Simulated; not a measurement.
# Monolayer T-MgI2: surface electronic structure, part 3 of 3

Aim: the bands that angle-resolved photoemission would see on monolayer T-MgI2, and the vacuum level.

DFT, PBEsol, plane-wave PAW, default files, scalar-relativistic (the session's first sound run).

So far, gap on the k-mesh (eV): step 2 (the crystal that the slab is cut from) 3.44.

### 5. With spin–orbit coupling

This step: DFT, PBEsol, plane-wave PAW, default files, with spin-orbit coupling.

Spin–orbit coupling splits and shifts levels of heavy atoms, so the bands are solved again with spinors.

input.yaml

```yaml
crystal:
  lattice:
    - [4.0761962685, 0.0, 0.0]
    - [-2.0380981343, 3.5300895193, 0.0]
    - [0.0, 0.0, 18.44]
  atoms:
    - { symbol: I, position: [0.3333333333, 0.6666666667, 0.5910724151] }
    - { symbol: Mg, position: [0.0, 0.0, 0.5] }
    - { symbol: I, position: [0.6666666667, 0.3333333333, 0.4089275849] }
kpoints:
  mp_grid: { grid: [6, 6, 1] }
  band_path:
    path:
      - [0.3333333333333, 0.3333333333333, 0.0]
      - [0.0, 0.0, 0.0]
      - [0.5, 0.0, 0.0]
      - [0.3333333333333, 0.3333333333333, 0.0]
    npoints: 20
scf:
  occupations: { method: fermi_dirac, width: 0.02 }
  n_extra_bands: 16
hamiltonian:
  xc: pbesol
  pseudopotentials: { kind: paw_fr }
output:
  forces: true
  write_potential: true
  volumetric_format: []
  fatbands: true
magnetization:
  noncollinear: true
  spin_orbit: true
```

On the command line:

```
dft run input.yaml --threads 2 --pin off --max-ram 4096MiB --backend cpu --events-out ev --progress --plain --runs-dir out
```

Run time: 2.7 min. Hardware: 2 threads of Arm Neoverse V2, shared host; peak memory 1.3 GiB.

This step gave:

```yaml
free_energy: -16785.7676 eV
fermi_energy: -0.02107 eV
gap_on_the_k_mesh: 3.224 eV
gap_on_the_path: 3.224 eV
least_direct_gap_on_the_path: 3.758 eV
valence_top_on_path: 0 eV
ionisation_potential_upper_face: 5.907 eV
upper_vacuum_level_less_the_lowest_empty_level_kohn_sham_affinity: 2.683 eV
ionisation_potential_lower_face: 5.907 eV
```

Electronic bands along the path, in eV, zero at the valence-band maximum; v1 is the highest filled band, c1 the lowest empty one:

```csv
point,v4,v3,v2,v1
K,-1.33,-1.33,-1.18,-1.18
halfway,-1.14,-1.14,-0.70,-0.70
Γ,-0.30,-0.30,0.00,0.00
halfway,-1.02,-1.02,-0.46,-0.46
M,-1.45,-1.45,-0.70,-0.70
halfway,-1.39,-1.39,-1.00,-1.00
K,-1.33,-1.33,-1.18,-1.18
```

The two runs compared:

```csv
quantity,this run,base run,difference
"ionisation potential, upper face (eV)",5.9073,6.2804,-0.373
upper vacuum level less the lowest empty level (Kohn–Sham affinity) (eV),2.6832,2.6931,-0.00990
gap on the k-mesh (eV),3.2241,3.5873,-0.363
```

One result that differs is the gap on the k-mesh, 3.22 eV against 3.59 eV.

### 6. Density and potential on the grid

This step: DFT, PBEsol, plane-wave PAW, default files, scalar-relativistic.

The density, the localisation function and the potential are written on the grid, to look at the bonding.

input.yaml

```yaml
crystal:
  lattice:
    - [4.0761962685, 0.0, 0.0]
    - [-2.0380981343, 3.5300895193, 0.0]
    - [0.0, 0.0, 18.44]
  atoms:
    - { symbol: I, position: [0.3333333333, 0.6666666667, 0.5910724151] }
    - { symbol: Mg, position: [0.0, 0.0, 0.5] }
    - { symbol: I, position: [0.6666666667, 0.3333333333, 0.4089275849] }
kpoints:
  mp_grid: { grid: [6, 6, 1] }
scf:
  occupations: { method: fermi_dirac, width: 0.02 }
  n_extra_bands: 8
hamiltonian:
  xc: pbesol
  pseudopotentials: { kind: paw }
output:
  forces: true
  write_density: true
  write_potential: true
  elf: true
  volumetric_format: npy
```

Elapsed: 3.7 s, on 2 threads; peak memory 0.48 GiB; 5.2 s of CPU time.

Numbers from this step:

```yaml
free_energy: -16779.7961 eV
fermi_energy: -0.2035 eV
gap_on_the_k_mesh: 3.587 eV
ionisation_potential_upper_face: 6.280 eV
upper_vacuum_level_less_the_lowest_empty_level_kohn_sham_affinity: 2.693 eV
ionisation_potential_lower_face: 6.280 eV
```

Electrostatic potential energy in the ca plane at fractional y = 0.000, with atoms of Mg within 0.2 Å of it. With pseudopotentials it is smooth inside the atoms' cores, unlike the true potential.

Ten even steps from '0' (-13 eV) to '9' (4 eV), each cell a mean:
```
99999999999999999985100037899999999999999999
99999999999999999886410257899999999999999999
99999999999999998777765677789999999999999999
99999999999999997556788875568999999999999999
99999999999999987546788875468999999999999999
99999999999999998667777776678999999999999999
99999999999999999887643567889999999999999999
99999999999999999986200047899999999999999999
99999999999999999985000027899999999999999999
```
Columns run along c (18.4 Å; values clipped at the 3rd and 97th percentile), rows up along a (4.1 Å). Atoms in or near the plane, at fractional coordinates: Mg at (0.50, 0.00).

Valence density in the ca plane at fractional y = 0.000, with atoms of Mg within 0.2 Å of it. It is the smooth field of the valence electrons, not physical close to the nuclei.

Values in units of 1e0 e/Å³, 5 rows by 16 columns, each cell a mean:
```
0.0 0.0 0.0 0.0 0.0 0.0 0.1 1.7 3.1 0.1 0.0 0.0 0.0 0.0 0.0 0.0
0.0 0.0 0.0 0.0 0.0 0.0 0.2 0.1 0.1 0.2 0.1 0.0 0.0 0.0 0.0 0.0
0.0 0.0 0.0 0.0 0.0 0.1 0.3 0.2 0.1 0.3 0.1 0.0 0.0 0.0 0.0 0.0
0.0 0.0 0.0 0.0 0.0 0.0 0.2 0.1 0.1 0.2 0.1 0.0 0.0 0.0 0.0 0.0
0.0 0.0 0.0 0.0 0.0 0.0 0.1 3.2 5.7 0.1 0.0 0.0 0.0 0.0 0.0 0.0
```
Columns run along c (18.4 Å), rows up along a (4.1 Å). Atoms in or near the plane, at fractional coordinates: Mg at (0.50, 0.00).

ELF in the ca plane at fractional y = 0.000, with atoms of Mg within 0.2 Å of it. It is the smooth field of the valence electrons, not physical close to the nuclei.

Ten even steps from '0' (0.00) to '9' (0.75), each cell a mean:
```
00000000000000000011144301100000000000000000
00000000000000012454112135432100000000000000
00000000000001257898621489886410000000000000
00000000000002589999732599999731000000000000
00000000000013689999732599999741000000000000
00000000000002479999732599998631000000000000
00000000000000135677410267764210000000000000
00000000000000001232134113211000000000000000
00000000000000000010243401000000000000000000
```
Columns run along c (18.4 Å), rows up along a (4.1 Å). Atoms in or near the plane, at fractional coordinates: Mg at (0.50, 0.00).

### 7. What came out

| Item | Value |
| --- | --- |
| ionisation potential | 6.28 eV |
| electron affinity (Kohn–Sham) | 2.69 eV |

**Reading.** The valence top of monolayer T-MgI2 lies 6.28 eV below the vacuum and the lowest empty level 2.69 eV without spin–orbit coupling (5.91 and 2.68 eV with it). The gap on the path is indirect, from Γ to M. The scalar-relativistic gap is 0.15 eV wider than in the crystal as given, the usual direction, since the bands that disperse along the stacking narrow in few sheets; relaxation of the sheet may add to it. At 21.2 eV the valence spectrum has its highest listed peaks within 9.85 eV at 0.8 eV (I 5p), 1.6 eV (I 5p) and 3.0 eV (I 5p). At 1486.7 eV the valence spectrum has its highest listed peaks within 13 eV at 0.8 eV (I 5p), 1.6 eV (I 5p), 3.1 eV (I 5p) and 11.4 eV (I 5s). The shell named is the one with most of the intensity, cross sections included, not always the one with most states there. In the main run, from 1486.7 eV towards hard X-rays the I 5s share grows by 12 points, as its cross section falls more slowly with photon energy than those of the shells it gains on. With spin-orbit coupling on, the ionisation potential moves from 6.28 to 5.91 eV. The affinity uses the Kohn–Sham gap, which is too small, so the true affinity is lower and the true ionisation potential usually higher.

[Logs are printed without paths, hosts, clocks, repeated set-up lines and the standing remarks that a program may print on its own settings, such as how far it seeks lower states.]

[Hosts, paths, dates, database ids (printed as entryN), source tags and the programs' standing remarks are cut or masked in the printed files.]

[Maps of the electrostatic potential energy from the program leave out the sawtooth potential of an applied field or a dipole correction, so their vacuum need not be flat; work functions include it.]
